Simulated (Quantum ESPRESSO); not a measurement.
# The (001) face of hcp Ru (6-atom slab): surface electronic structure, part 4 of 4

How far below the vacuum do the levels of the (001) face of hcp Ru (6-atom slab) lie, and where along the normal do they sit?

What experiments report for this system:
- Relaxation, contraction of outermost layer spacing, clean surface (positive means contraction): 2 % (LEED; clean surface, earlier work; literature value quoted for comparison; positive number means contraction). Quoted in “The Adsorption of Atomic Nitrogen on Ru(0001): Geometry and Energetics”, 1996, arxiv:cond-mat/9612024.
- Core-level shift, Ru 3d5/2 second-layer atom S2 relative to bulk, clean surface: 133 meV (high-resolution XPS; clean single-crystal surface). “O- and H- induced surface core level shifts on Ru(0001): Prevalence of the additivity rule”, 2008, arxiv:0810.2977.
- Band energy, upward dispersing band B around Gamma relative to Fermi level: -6 eV (ARPES, 40 eV photons; clean single-crystal surface; 300 K; Rounded band position; surface has residual carbon contamination). “Electronic band structure of ultimately thin silicon oxide on Ru(0001)”, 2019, arxiv:1902.04514.

Quantum ESPRESSO 7.5; DFT, PBEsol, plane waves, ultrasoft GBRV pseudopotentials, scalar-relativistic.

So far, work function, upper face (eV): step 4 (planar potential and vacuum level) 5.14.

## 5. Bands by layer (continued)

A(k,E), top over k along the path and E. Zero: Fermi level.

Ten even steps from '_' (0.0 eV⁻¹) to '@' (4.4 eV⁻¹), each cell a mean:
```
________________________________________________..__________
________..______________________________________..__________
________..__________________________________..::____________
____....__..______________________________::**==--::..______
------------....__________________......--**++++++========--
++::....::::--....::....--::..::::....==**++------========++
::====--....::::....::==--==::....::--++--::..__......::::::
______..--------------..__..--::..::==--::....::..::..______
......__..::::----------====--------::::::......::::::......
..::..______::::====----::----====::::::............--==::..
__..==--==--==++++==--::....--++++**++--------::::::::..--__
##**==++++----==++**++##%%##++++**++==++==....__..::::====##
--==----::========++%%@@@@@@%%++------::::::::::::__....----
____....::----::..--++--::--====::..____....::::::----::..__
::::------::::--++::__________::====--::..________....::::::
**++==----==----..________________::::----::--::--::----++**
--------======--..______________..::::....::::::::....--==--
::::----==--::::--::..______..------::----::......::----::::
______________......----------::__..::--==--------==--..____
________________....__..::..__......______::----::__________
____________________....__......____________________________
________________________..__________________________________
```
Columns: k along the path (Å⁻¹) from 0 to 3.66; rows upwards: E (eV) from -7.7 to 3.7.

A(k,E), middle over k along the path and E. Zero: Fermi level.

Values in eV⁻¹, 12 rows by 16 columns, each cell a mean:
```
0.0 0.1 0.2 0.0 0.0 0.0 0.0 0.0 0.0 0.0 0.0 0.0 0.1 0.3 0.0 0.0
0.0 0.1 0.4 0.1 0.0 0.0 0.0 0.0 0.0 0.0 0.0 0.4 0.8 0.2 0.1 0.0
2.1 1.7 1.6 0.8 0.4 0.3 0.4 0.3 0.4 0.4 0.9 2.4 2.5 2.3 2.2 2.2
0.5 0.8 0.5 1.2 0.8 0.9 1.3 1.1 0.9 0.9 1.8 1.0 0.4 0.5 0.4 0.4
0.4 0.4 0.8 1.1 1.3 0.9 0.9 0.8 0.8 1.7 1.0 0.9 1.0 1.0 0.7 0.4
1.1 1.2 0.9 1.3 1.9 1.9 1.3 1.7 2.3 1.5 1.4 1.4 1.2 1.1 1.2 1.1
1.6 1.5 1.7 1.5 2.2 3.1 4.0 3.5 2.6 2.0 1.4 0.6 0.5 0.6 1.0 1.5
1.0 1.3 1.5 1.5 1.5 1.5 1.2 1.4 1.6 1.4 0.7 0.6 0.7 0.9 1.4 1.1
2.3 1.7 1.3 1.5 0.9 0.1 0.0 0.1 0.3 0.9 1.3 1.5 1.3 1.4 1.3 2.3
1.0 1.6 1.8 1.5 1.0 0.5 0.3 0.4 1.0 1.1 1.1 0.7 0.5 0.7 1.5 1.0
0.1 0.1 0.1 0.3 0.5 0.9 1.1 1.0 0.6 0.7 0.9 1.5 1.7 1.4 0.4 0.1
0.0 0.0 0.0 0.0 0.2 0.6 0.2 0.4 0.5 0.1 0.0 0.0 0.0 0.0 0.0 0.0
```
Columns: k along the path (Å⁻¹) from 0 to 3.66; rows upwards: E (eV) from -7.7 to 3.7.

Peaks of A(k,E) at the labelled points: for each region the eleven nearest the zero at most, each over 6 % of that point's highest, and the highest may be left out; weight and spread sum the levels within three half widths or 0.3 eV, so near peaks share levels. Peaks of the spectral function, the first 40 of 99 rows:

```tsv
point	weight on	E (eV)	A (1/eV)	weight near the peak	rms spread of levels (eV)
K	total	-4.14	17.35	4	0.086
K	total	-3.94	7.833	4	0.086
K	total	-2.96	13.22	4	0.111
K	total	-2.72	13.27	4	0.111
K	total	-2.24	22.22	4	0.022
K	total	-1.22	10.55	2	0.024
K	total	-0.84	6.691	1	0
K	total	0.2	6.438	1	0
K	total	0.66	13.06	2	0
K	total	1.08	18.86	5	0.055
K	total	1.18	16.61	5	0.055
K	top	-4.5	2.768	0.898	0.07
K	top	-4.14	7.797	1.492	0.062
K	top	-3.94	1.587	1.492	0.062
K	top	-2.96	3.024	0.957	0.111
K	top	-2.72	3.433	0.957	0.111
K	top	-2.24	10.77	1.939	0.022
K	top	-1.24	2.681	0.46	0.021
K	top	-0.84	2.412	0.365	0
K	top	0.2	2.699	0.421	0
K	top	0.66	6.375	0.993	0
K	top	1.2	5.626	1.301	0.05
K	middle	-4.64	6.246	2.148	0.117
K	middle	-4.5	2.861	1.203	0.064
K	middle	-4.1	2.375	1.015	0.081
K	middle	-3.94	4.659	1.015	0.081
K	middle	-2.96	7.168	2.085	0.111
K	middle	-2.72	6.406	2.085	0.111
K	middle	-2.28	0.827	0.122	0.019
K	middle	-1.2	6.019	1.081	0.022
K	middle	-0.84	1.866	0.27	0
K	middle	0.2	1.041	0.159	0
K	middle	1.08	11.69	2.399	0.047
Γ	total	-2.76	11.33	8	0.148
Γ	total	-2.58	16.71	5	0.133
Γ	total	-2.34	9.259	8	0.206
Γ	total	-2.2	16.03	6	0.108
Γ	total	-2.06	19.75	6	0.108
Γ	total	-1.2	13.1	2	0
Γ	total	-0.86	7.167	3	0.129
```

States with weight above 0.08 nearest the zero at K of the zone, within the window kept, -8.0 to 3.8 eV (levels that the program groups as degenerate share a row):

```tsv
E (eV)	weight, total	weight, top	weight, middle
-2.25	1.00	0.47	0.05
-2.23	2.00	1.00	0.00
-1.25	1.00	0.35	0.30
-1.20	1.00	0.11	0.78
-0.84	1.00	0.36	0.27
0.19	1.00	0.42	0.16
0.66	2.00	0.99	0.01
1.07	2.00	0.25	1.51
1.12	1.00	0.28	0.44
1.20	2.00	0.77	0.46
```

States with weight above 0.08 nearest the zero at Γ of the zone, within the window kept, -8.0 to 3.8 eV (levels that the program groups as degenerate share a row):

```tsv
E (eV)	weight, total	weight, top	weight, middle
-2.35	1.00	0.43	0.14
-2.21	2.00	0.79	0.42
-2.07	2.00	0.48	1.03
-2.04	1.00	0.43	0.14
-1.20	2.00	0.55	0.90
-0.86	1.00	0.34	0.32
-0.58	2.00	0.81	0.37
0.24	2.00	0.63	0.75
0.62	1.00	0.46	0.08
0.88	2.00	0.58	0.85
```

States with weight above 0.08 nearest the zero at M of the zone, within the window kept, -8.0 to 3.8 eV (levels that the program groups as degenerate share a row):

```tsv
E (eV)	weight, total	weight, top	weight, middle
-1.53	1.00	0.23	0.55
-1.44	1.00	0.40	0.20
-0.83	1.00	0.35	0.30
-0.35	1.00	0.36	0.27
-0.31	1.00	0.30	0.40
0.69	1.00	0.37	0.25
0.85	1.00	0.41	0.18
1.18	1.00	0.34	0.32
1.34	1.00	0.45	0.11
1.35	1.00	0.48	0.05
```

## 6. Results

```
work function          : 5.14 eV
states held at the top : 0.66 eV at K (50 % on each face); 1.35 eV at M (48 % on each face); 1.94 eV at M (50 % on each face); -2.23 eV at K (50 % on each face)
```

**Reading.** The Fermi level of the (001) face of hcp Ru (6-atom slab) lies 5.14 eV below the vacuum. 5 levels of weight over 0.3 between −3.0 and 3.0 eV at the labelled points keep to the outer layers (over 36 % in the top region, under 6 % in the middle), as surface states do (in so thin a slab a quantum-well level with a node in the middle can look the same); of these the nearest to the zero is at 0.66 eV (K), an empty state that only inverse or two-photon photoemission would see. No difference from the measured values is worked out, since they weren't matched one to one with these outputs. Small or evenly spaced maxima in the DOS and spectra can be ripples of the k-mesh or the slab's few quantum-well levels. The slab's own atoms span 10.4 Å, so bulk bands appear as a few quantum-well levels, and states of the two faces can mix.

Wall times in the study that this comes from, which may hold more runs than are used here (PBEsol, Ru, 6 atoms, cutoff 544.2 eV), on shared hosts:

| program | run | k-mesh | hardware | wall time |
| --- | --- | --- | --- | --- |
| Quantum ESPRESSO's pw.x | relaxation of atoms | 12×12×1 | 4 MPI ranks of Arm Neoverse V2 | 5.8 min |
| Quantum ESPRESSO's pw.x | SCF | 18×18×1 | 4 MPI ranks of Arm Neoverse V2 | 81 s |
| Quantum ESPRESSO's pp.x and average.x | post-processing | 18×18×1 | 1 thread of Arm Neoverse V2 | 1.4 s |
| Quantum ESPRESSO's pw.x | bands at fixed density | – | 4 MPI ranks of Arm Neoverse V2 | 49 s |

Each time is that of one step. Some steps read the files of earlier runs, which need not all be listed here.

[Logs are printed without paths, hosts, clocks, repeated set-up lines and the standing remarks that a program may print on its own settings, such as how far it seeks lower states.]

[Hosts, paths, dates, database ids (printed as entryN), source tags and the programs' standing remarks are cut or masked in the printed files.]

[Maps of the electrostatic potential energy from the unnamed code leave out the sawtooth potential of an applied field or a dipole correction, so their vacuum need not be flat; work functions include it.]
